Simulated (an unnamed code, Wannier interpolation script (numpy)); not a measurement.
## MnV: Hall response under strain

How sensitive is the Hall response of MnV to the lattice?

Program: the unnamed code. Level of theory: PBE, plane waves, spinors with spin–orbit coupling; Wannier interpolation. Results are calculated unless marked as measured.

### Step 1. The starting structure

Symmetry: Cmmm, No. 65, orthorhombic system. The conventional cell has a = 2.878 Å, b = 4.167 Å, c = 3.969 Å, α = 90.00°, β = 90.00°, γ = 90.00°. Nearest to Mn lie 4 V at 2.45 Å and 4 Mn at 2.53 Å. V has 4 Mn at 2.45 Å and 4 V at 2.53 Å nearest. Farther neighbours are not listed.

The cell is taken from the Materials Project. The cell comes from a database of computed structures and need not be a phase that has been made.

### Step 2. The state with spin–orbit coupling, the unnamed code

Anomalous and spin Hall currents need spin–orbit coupling here, so the states are spinors from the start. The run fixes the density and the energy scale for the windows of the Wannier step. With the coupling on, the direction of the moments lowers the symmetry and decides which components may be finite. A path through the zone is solved too, as a test for the model.

Starting order: parallel moments, majority spin along (0.00, 0.00, 1.00).

input.yaml reads:

```yaml
crystal:
  lattice:
    - [1.439118, -2.083578, 0.0]
    - [1.439118, 2.083578, 0.0]
    - [0.0, 0.0, 3.969126]
  atoms:
    - { symbol: Mn, position: [0.0, 0.0, 0.0], spin: 3.5, spin_axis: [0.0, 0.0, 1.0] }
    - { symbol: V, position: [0.5, 0.5, 0.5] }
kpoints:
  mp_grid: { grid: [9, 9, 5] }
  band_path:
    path:
      - [0.0, 0.0, 0.0]
      - [-0.5, 0.5, 0.0]
      - [-0.369265077, 0.630734923, 0.0]
      - [0.369265077, 0.369265077, 0.0]
      - [0.0, 0.0, 0.0]
      - [0.0, 0.0, 0.5]
    npoints: 15
scf:
  occupations: { method: fermi_dirac, width: 0.05 }
  n_extra_bands: 26
  max_iter: 120
hamiltonian:
  xc: pbe
  pseudopotentials: { kind: nc_fr }
magnetization:
  noncollinear: true
  spin_orbit: true
basis:
  ecutwfc: 1040.0
output:
  write_bands: true
  eigenvalues: true
checkpoint:
  write: ck
```

On the command line:

```sh
$ dft run input.yaml --threads 2 --pin off --max-ram 5120MiB --backend cpu --events-out ev --progress --plain --runs-dir out
```

Numbers of over 12 decimals in the logs are rounded to 6 here.

The program printed:

```text
Warning: basis.ecutwfc = 1040 eV is below the records' recommended 1306.14654 eV, and the density's cutoff is lower with it unless basis.ecutrho_ratio is high enough to keep the records' density cutoff: compare with a run at a higher cutoff
scf.n_extra_bands = 26 over 28 filled bands (N_el = 28.0): the run solves 54 bands
Engine: dft, aarch64-unknown-linux-gnu
Pseudopotentials: kind: nc_fr
[...]
k-point 0: bands = [... 24 lower, 17.9914, 18.0908, 18.6096, 18.6358, 19.2922, 19.4860, 19.5031, 19.6455, ... 22 higher]
  k-point 1: bands = [... 24 lower, 18.1326, 18.1439, 18.4498, 18.4844, 18.9637, 19.0888, 19.2714, 19.4646, ... 22 higher]
  k-point 2: bands = [... 24 lower, 18.1199, 18.1838, 18.4397, 18.4613, 18.7057, 18.8406, 18.9626, 19.1040, ... 22 higher]
  k-point 74: bands = [... 24 lower, 17.7178, 17.8253, 18.8140, 18.9330, 19.5982, 19.6030, 20.2620, 20.3143, ... 22 higher]
[key lines of the parts left out:]
SCF converged after 29 iterations
Magnetization: |M| = 0.0904 μB,  M = (+0.0000, -0.0000, +0.0904) μB
Free energy (F): -4971.797507 eV
Fermi energy:    18.906317 eV
```

Wall time 2 min (2 threads of Arm Neoverse V2, shared host); peak memory 0.67 GiB.

Numbers from this step:

```
Fermi energy  : 18.91 eV
magnetization : 0.09043 μB
```

The largest moment ends at 0.15 μB, far under the largest typed one.

The cutoff lies under the one recommended for these potentials, to save time; total energies need not be converged at it.

### Step 3. Overlaps and projections

Hall sums need up to millions of k-points, far too many to solve directly. Wannier functions carry the Hamiltonian from a coarse mesh to any point. States in the frozen window are kept exactly on the mesh, and the wide outer window gives the s and p orbitals states to project on.

Trial orbitals: Mn 4s, Mn 4p, Mn 3d, V 4s, V 4p and V 3d (36 spinor functions). The windows are counted from the Fermi energy of the run before: outer to 47.7 eV above it, frozen to 3.0 eV.

input.yaml, the sections that differ from step 2:

```yaml
kpoints:
  mp_grid: { grid: [9, 9, 5] }
checkpoint:
  read: ck
  post_process_only: true
output:
  wannier:
    kmesh: [6, 6, 4]
    projections:
      - { species: Mn, l: s, shell: 4 }
      - { species: Mn, l: p, shell: 4 }
      - { species: Mn, l: d, shell: 3 }
      - { species: V, l: s, shell: 4 }
      - { species: V, l: p, shell: 4 }
      - { species: V, l: d, shell: 3 }
    seedname: w
    disentanglement:
      window: [11.04, 66.63]
      frozen_window: [11.04, 21.91]
      conv_tol: 1.0e-07
      mix: 1.0
    minimise: true
    conv_tol: 1.0e-05
    max_iter: 1500
    write_tb: true
    ahc: { kmesh: [18, 18, 12], sigma_tolerance_s_per_cm: 10.0 }
# crystal, scf, hamiltonian, magnetization, basis: as in step 2
```

The program printed:

```text
[...]
Mn: the file doesn't list 4p, so it is added from the neutral free atom
V: the file doesn't list 4p, so it is added from the neutral free atom
[...]
Crystal: 2 atoms, lattice volume = 23.803 Å³
Basis set: ecut = 1040 eV, 1821 PW (Γ)
Bands: 54, of which v1, the nominal top of the filled ones, is band 28 counted from 1 (27 counted from 0)
Symmetry: 4 space group operations + 4 with time reversal
[...]
WARN: <dir> 942 periodic images of 858 elements of H(R) lie 4.88e-4 to 1.95e-3 Å beyond their element's nearest image, near the 9.77e-4 Å window within which an element is shared among its images; whether they share it moves the interpolated H(k) by 8.4e-3 eV (Frobenius norm, root mean square over the Brillouin zone); at the model's own mesh points H(k) does not change
[key lines of the parts left out:]
Magnetization: |M| = 0.0904 μB,  M = (+0.0000, -0.0000, +0.0904) μB
Free energy (F): -4971.797507 eV
Fermi energy:    18.906317 eV
```

Run time: 5 min. Hardware: 2 threads; peak memory 1.7 GiB.

Read from the output:

```
gauge-invariant spread                         : 23.56 Å²
total spread                                   : 28.73 Å²
line searches of the spread                    : 38
subspace iterations                            : 65
mean miss of frozen states between mesh points : 0.003286 eV
```

The run warns that some states missed the solver's threshold; the test on the path below shows whether that reached the model.

### Step 4. Berry-phase sums

Now the model is summed over the zone. Several meshes show the convergence; the finer ones use the symmetry of the state to skip equivalent points.

A script picks the subspace from the projections, lowers the spread by a short descent, and takes spin and orbital operators from the orthonormalised projections. Pairs of states closer than 0.02 eV are damped in the spin and orbital sums (the key broadening serves the optics alone). Meshes are rounded to multiples of the Wannier mesh, and the results are averaged over the point group, which imposes its zeros and equalities. The tops of the windows are set anew from the energies on the Wannier mesh. The key l_leaves_out drops the listed p shells from the orbital operator. Vectors are given as (σ_yz, σ_zx, σ_xy). The axis is that of the majority spin, which the programs print as a positive magnetization (up less down electrons); the magnetic moment of electrons points against their spin, so papers that count along it give the other sign.

berry.in reads:

```
seed = w
model = projections
fermi_energy = 18.90632
temperature = 300
threads = 2
electrons = 12
moments = 0.000 -0.000 0.152  0.000 0.000 -0.059
meshes = 12 12 8  30 30 20  42 42 28
reduce_mesh = true
outer_window = 11.04 65.54
frozen_window = 11.04 21.91
subspace_iterations = 15
spread_steps = 150
start = atomic
l_leaves_out = 2 5  # p shells of the metals
broadening = 0.2
plane = -0.5 -0.0 -0.5  1 0 0  0 0 1
plane_points = 61
node_window = 0.2
node_mesh = 14
tight_binding_limit = true
bands_file = bands.tsv
path = 0 0 0  -0.5 0.5 0  -0.36926508 0.63073492 0  0.36926508 0.36926508 0  0 0 0  0 0 0.5
check_window = 1.5
```

On the command line:

```sh
$ python berry.py berry.in
```

The program printed:

```text
Wannier interpolation of Berry-phase quantities

 bands 88, functions 36, k-points 144 (6 6 4), neighbours 8
 states in the outer window: 60 to 71; frozen: 18 to 24
 subspace: Omega_I = 23.8912 A^2 after 15 iterations; least singular value of the projections 4.28e-02; spread descent 47 steps; share on the trial orbitals 0.9892
 total spread 38.5837 A^2
   n      centre (A)                     spread (A^2)
   1    0.0000    0.0000    0.0000     1.4484
   2    0.0000    0.0000    0.0000     1.4493
   3    0.0000    0.0000    0.0000     1.7304
   4    0.0000    0.0000    0.0000     1.7316
   5    0.0000    0.0000    0.0000     1.6732
   6    0.0000    0.0000    0.0000     1.6788
[...]
sums are averaged over 8 operations of the point group (4 with time reversal)
 Fermi level of the model for 12 electrons at 300 K: 18.9188 eV (+13 meV from the typed one)

 bands on the path within 1.5 eV of the Fermi level: miss against the run's own, r.m.s. 11.1 meV, largest 100 meV (1256 levels)
 model ready after 20 s

 anomalous Hall conductivity at the Fermi level (S/cm)
   mesh            T = 0: yz          zx          xy    |  T: yz          zx          xy       seconds   points summed
   12   12    8          0.0         0.0         6.7  |         0.0         0.0        36.7       1.9      1152
   30   30   20          0.0         0.0        30.3  |         0.0         0.0       -26.0       5.6      3888
   42   42   28          0.0         0.0        -5.6  |         0.0         0.0        47.8      12.6      9216
 mesh 12 12 8: spin Hall z:xy x:yz y:zx    -112.3    -247.5    -283.7; orbital    4525.2    2813.7    5163.8; Nernst   0.000   0.000   0.140
 mesh 30 30 20: spin Hall z:xy x:yz y:zx     -87.9    -183.2    -222.4; orbital    4611.5    2958.0    5197.2; Nernst   0.000   0.000   0.264
 mesh 42 42 28: spin Hall z:xy x:yz y:zx    -113.9    -175.5    -341.5; orbital    4622.4    2919.5    5218.1; Nernst   0.000   0.000  -0.345
 without the off-diagonal position elements, mesh 30 30 20, at T:         0.0         0.0       -25.9
 largest part removed by the averaging on the shifted mesh 12 12 8 (noise of model and mesh): ahc 10, shc 81, ohc 394

 at the Fermi level, T = 300 K: states below 12.004, density of states 1.821 /eV a cell
 anomalous Nernst conductivity yz zx xy (A/(m K)):     0.000     0.000    -0.345
 plasma energies xx yy zz (eV):    5.984    6.679    6.081
 spin moment of the model (muB):    0.000    0.000    0.087
 orbital moment about the atoms (muB):   0.0000   0.0000   0.0053
 spin Hall conductivity ((hbar/e) S/cm); rows current, columns field
   x         0.0        0.0        0.0
             0.0        0.0     -175.5
             0.0      111.6        0.0
   y         0.0        0.0      231.3
             0.0        0.0        0.0
          -341.5        0.0        0.0
   z         0.0     -113.9        0.0
           130.2        0.0        0.0
             0.0        0.0        0.0
 orbital (atom-centred) Hall conductivity ((hbar/e) S/cm); rows current, columns field
   x         0.0        0.0        0.0
             0.0        0.0     2919.5
             0.0    -4979.0        0.0
   y         0.0        0.0    -5365.2
             0.0        0.0        0.0
          5218.1        0.0        0.0
   z         0.0     4622.4        0.0
         -4599.7        0.0        0.0
             0.0        0.0        0.0
[...]
curvature map on 61 x 61 points: largest |Omega| x y z (A^2)       53.6       46.6       21.7

 touching points of neighbouring bands within 0.2 eV: 25 found (9 s; the search isn't exhaustive)
    k (fractional)              lower band  E-EF (eV)  Chern number
  -0.4342   0.4278   0.0000        9       0.146 line or unresolved
   0.4278  -0.4342   0.0000        9       0.146 line or unresolved
   0.2814  -0.1681   0.5000       15       0.129 line or unresolved
  -0.1681   0.2814   0.5000       15       0.129 line or unresolved
  -0.0459   0.1359   0.0000       13      -0.055 line or unresolved
   0.1359  -0.0459   0.0000       13      -0.055 line or unresolved
  -0.1327   0.2188   0.3680       15       0.004 line or unresolved
   0.2188  -0.1327   0.3680       15       0.004 line or unresolved
   0.0400  -0.1327   0.0000       13      -0.076 line or unresolved
  -0.1327   0.0400   0.0000       13      -0.076 line or unresolved
  -0.1267   0.0290   0.0000       13      -0.113 line or unresolved
   0.0290  -0.1267   0.0000       13      -0.113 line or unresolved
   0.1416  -0.2351   0.5000       15      -0.038 line or unresolved
  -0.2351   0.1416   0.5000       15      -0.038 line or unresolved
   0.1033   0.1033  -0.0892       13      -0.122 line or unresolved
  -0.0539  -0.2102   0.0000       15       0.181 line or unresolved
  -0.2102  -0.0539   0.0000       15       0.181 line or unresolved
  -0.0537   0.0986   0.0000       12      -0.139 line or unresolved
   0.0986  -0.0537   0.0000       12      -0.139 line or unresolved
   0.1498   0.1475   0.0000       15      -0.174 line or unresolved
   0.0267  -0.1167   0.0000       12      -0.144 line or unresolved
  -0.1167   0.0268   0.0000       12      -0.144 line or unresolved
  -0.1033  -0.1033  -0.0892       13      -0.122 line or unresolved
  -0.1033  -0.1033   0.0892       13      -0.122 line or unresolved
   0.0000   0.0000   0.4565       15       0.083 line or unresolved

 done after 59 s
```

Elapsed: 60 s, on 2 threads; peak memory 0.71 GiB; 85 s of CPU time.

The model follows the run's bands within 1.5 eV of the Fermi energy to 11 meV r.m.s. and 100 meV at worst, inside the 50 and 400 meV that were set as limits.

On the meshes from coarse to fine the Hall conductivity along the spin axis at 300 K reads 37, -26 and 48 S/cm. The last step changes it by about 154 %, so the sum is not converged.

On the meshes from coarse to fine the spin Hall component z:xy at 300 K reads -112, -88 and -114 (hbar/e) S/cm. The last step changes it by about 23 %, so the sum is not converged.

T = 300 K, mesh [42, 42, 28]. The anomalous Hall conductivity, xy by shift of the Fermi energy, zero at the neutral filling:

```csv
shift of the Fermi energy (eV),"anomalous Hall conductivity, xy (S/cm)"
-1.50,39.2
-1.35,195
-1.20,6.3
-1.05,-103
-0.95,-47.2
-0.80,24.2
-0.65,220
-0.50,-52.2
-0.35,139
-0.20,18.8
-0.05,-5.1
0.00,47.8
0.05,21.3
0.20,-64.2
0.35,-65
0.50,-42.5
0.65,37.9
0.80,-335
0.95,-18.8
1.05,-4.6
1.20,-14.7
1.35,-203
1.50,1
```

T = 300 K, mesh [42, 42, 28]. Spin Hall conductivity, z:xy against shift of the Fermi energy, zero at the neutral filling:

```csv
shift of the Fermi energy (eV),"spin Hall conductivity, z:xy ((hbar/e) S/cm)"
-1.50,-438
-1.40,-277
-1.35,-319
-1.25,-369
-1.20,-389
-1.10,-266
-1.00,-166
-0.95,-126
-0.85,-90.2
-0.75,-79.1
-0.70,-68.6
-0.60,-91.9
-0.55,-202
-0.45,-252
-0.35,-276
-0.30,-305
-0.20,-284
-0.10,-120
-0.05,-105
0.00,-114
0.05,-108
0.10,-87.9
0.20,-85.7
0.30,-170
0.35,-258
0.45,-54.1
0.55,-214
0.60,-229
0.70,-108
0.75,-89
0.85,-52.6
0.95,-41.1
1.00,-22.9
1.10,-42.7
1.20,-57.5
1.25,-22.3
1.35,41.7
1.40,83.4
1.50,101
```

### Step 5. Self-consistent run, the unnamed code

The cell is changed (volume strain +0.060, counted from the unstrained cell), and the chain is run anew.

Starting order: parallel moments, majority spin along (0.00, 0.00, 1.00).

The cell differs from the one that the last finished run ended in (a 2.532 → 2.582 Å, b 2.532 → 2.582 Å, c 3.969 → 4.047 Å).

input.yaml, the sections that differ from step 3:

```yaml
crystal:
  lattice:
    - [1.46734317, -2.12444285, 0.0]
    - [1.46734317, 2.12444285, 0.0]
    - [0.0, 0.0, 4.04697176]
  atoms:
    - { symbol: Mn, position: [0.0, 0.0, 0.0], spin: 3.5, spin_axis: [0.0, 0.0, 1.0] }
    - { symbol: V, position: [0.5, 0.5, 0.5] }
kpoints:
  mp_grid: { grid: [9, 9, 5] }
  band_path:
    path:
      - [0.0, 0.0, 0.0]
      - [-0.5, 0.5, 0.0]
      - [-0.3692650771, 0.6307349229, 0.0]
      - [0.3692650771, 0.3692650771, 0.0]
      - [0.0, 0.0, 0.0]
      - [0.0, 0.0, 0.5]
    npoints: 15
output:
  write_bands: true
  eigenvalues: true
checkpoint:
  write: ck
# scf, hamiltonian, magnetization, basis: as in step 3
```

On the command line:

```sh
$ dft run input.yaml --threads 2 --pin off --max-ram 5120MiB --backend cpu --events-out ev --progress --plain --runs-dir out
```

The program printed:

```text
[...]
Crystal: 2 atoms, lattice volume = 25.231 Å³
Basis set: ecut = 1040 eV, 1925 PW (Γ)
Bands: 54, of which v1, the nominal top of the filled ones, is band 28 counted from 1 (27 counted from 0)
Symmetry: 4 space group operations + 4 with time reversal
[...]
k-points: 75 of 405 (time reversal used)
[...]
k-point 0: bands = [... 24 lower, 16.8047, 17.0090, 17.3549, 17.5004, 17.7699, 18.0972, 18.5008, 18.5408, ... 22 higher]
  k-point 1: bands = [... 24 lower, 17.0330, 17.0825, 17.1968, 17.3733, 17.5505, 17.7546, 17.9066, 18.4482, ... 22 higher]
  k-point 2: bands = [... 24 lower, 16.8368, 17.1284, 17.1561, 17.1949, 17.3044, 17.6765, 17.7258, 17.7986, ... 22 higher]
  k-point 74: bands = [... 24 lower, 16.4251, 16.8009, 17.4372, 17.8516, 18.2982, 18.3366, 18.7939, 18.8708, ... 22 higher]
[key lines of the parts left out:]
SCF converged after 28 iterations
Magnetization: |M| = 0.2515 μB,  M = (-0.0000, -0.0000, +0.2515) μB
Free energy (F): -4971.739151 eV
Fermi energy:    17.632029 eV
```

The job ended after 1.7 min (2 threads; peak memory 0.69 GiB; 3.5 min of CPU time).

This step gave:

- Fermi energy: 17.63 eV
- magnetization: 0.2515 μB

The largest moment ends at 0.53 μB, far under the largest typed one.

### Step 6. Overlaps and projections

The Wannier step is made anew for this run.

Trial orbitals: Mn 4s, Mn 4p, Mn 3d, V 4s, V 4p and V 3d (36 spinor functions). The windows are counted from the Fermi energy of the run before: outer to 45.9 eV above it, frozen to 3.0 eV.

input.yaml, the sections that differ from step 5:

```yaml
kpoints:
  mp_grid: { grid: [9, 9, 5] }
checkpoint:
  read: ck
  post_process_only: true
output:
  wannier:
    kmesh: [6, 6, 4]
    projections:
      - { species: Mn, l: s, shell: 4 }
      - { species: Mn, l: p, shell: 4 }
      - { species: Mn, l: d, shell: 3 }
      - { species: V, l: s, shell: 4 }
      - { species: V, l: p, shell: 4 }
      - { species: V, l: d, shell: 3 }
    seedname: w
    disentanglement: { window: [9.99, 63.54], frozen_window: [9.99, 20.63] }
# crystal, scf, hamiltonian, magnetization, basis: as in step 5
```

The program printed:

```text
[...]
Mn: the file doesn't list 4p, so it is added from the neutral free atom
V: the file doesn't list 4p, so it is added from the neutral free atom
[...]
Crystal: 2 atoms, lattice volume = 25.231 Å³
Basis set: ecut = 1040 eV, 1925 PW (Γ)
Bands: 54, of which v1, the nominal top of the filled ones, is band 28 counted from 1 (27 counted from 0)
Symmetry: 4 space group operations + 4 with time reversal
[...]
--- Band table (eV; the first three rows and the last of 75) ---
  k-point 0: bands = [... 24 lower, 16.8047, 17.0090, 17.3549, 17.5004, 17.7699, 18.0972, 18.5008, 18.5408, ... 22 higher]
  k-point 1: bands = [... 24 lower, 17.0330, 17.0825, 17.1968, 17.3733, 17.5505, 17.7546, 17.9066, 18.4482, ... 22 higher]
  k-point 2: bands = [... 24 lower, 16.8368, 17.1284, 17.1561, 17.1949, 17.3044, 17.6765, 17.7258, 17.7986, ... 22 higher]
  k-point 74: bands = [... 24 lower, 16.4251, 16.8009, 17.4372, 17.8516, 18.2982, 18.3366, 18.7939, 18.8708, ... 22 higher]
[key lines of the parts left out:]
Magnetization: |M| = 0.2515 μB,  M = (+0.0000, +0.0000, +0.2515) μB
Free energy (F): -4971.739151 eV
Fermi energy:    17.632029 eV
```

Elapsed: 3.1 min, on 2 threads; peak memory 1.7 GiB.

The run warns that some states missed the solver's threshold; the test on the path below shows whether that reached the model.

The run wrote the overlaps, projections and energies for the next step.

(Part 1 of 3 ends here.)

[Logs and program files are shortened in this print: banners, set-up blocks, solver, clock and traceback lines can be left out without a mark of their own.]

[Logs are printed without paths, hosts, clocks, repeated set-up lines and the standing remarks that a program may print on its own settings, such as how far it seeks lower states.]

[Hosts, paths, dates, database ids (printed as entryN), source tags and the programs' standing remarks are cut or masked in the printed files.]

[Where a cell is said to come from a database of computed structures, the database is the Materials Project.]

[Lattice constants of own cells that a recipe calls measured were typed without a cited source.]
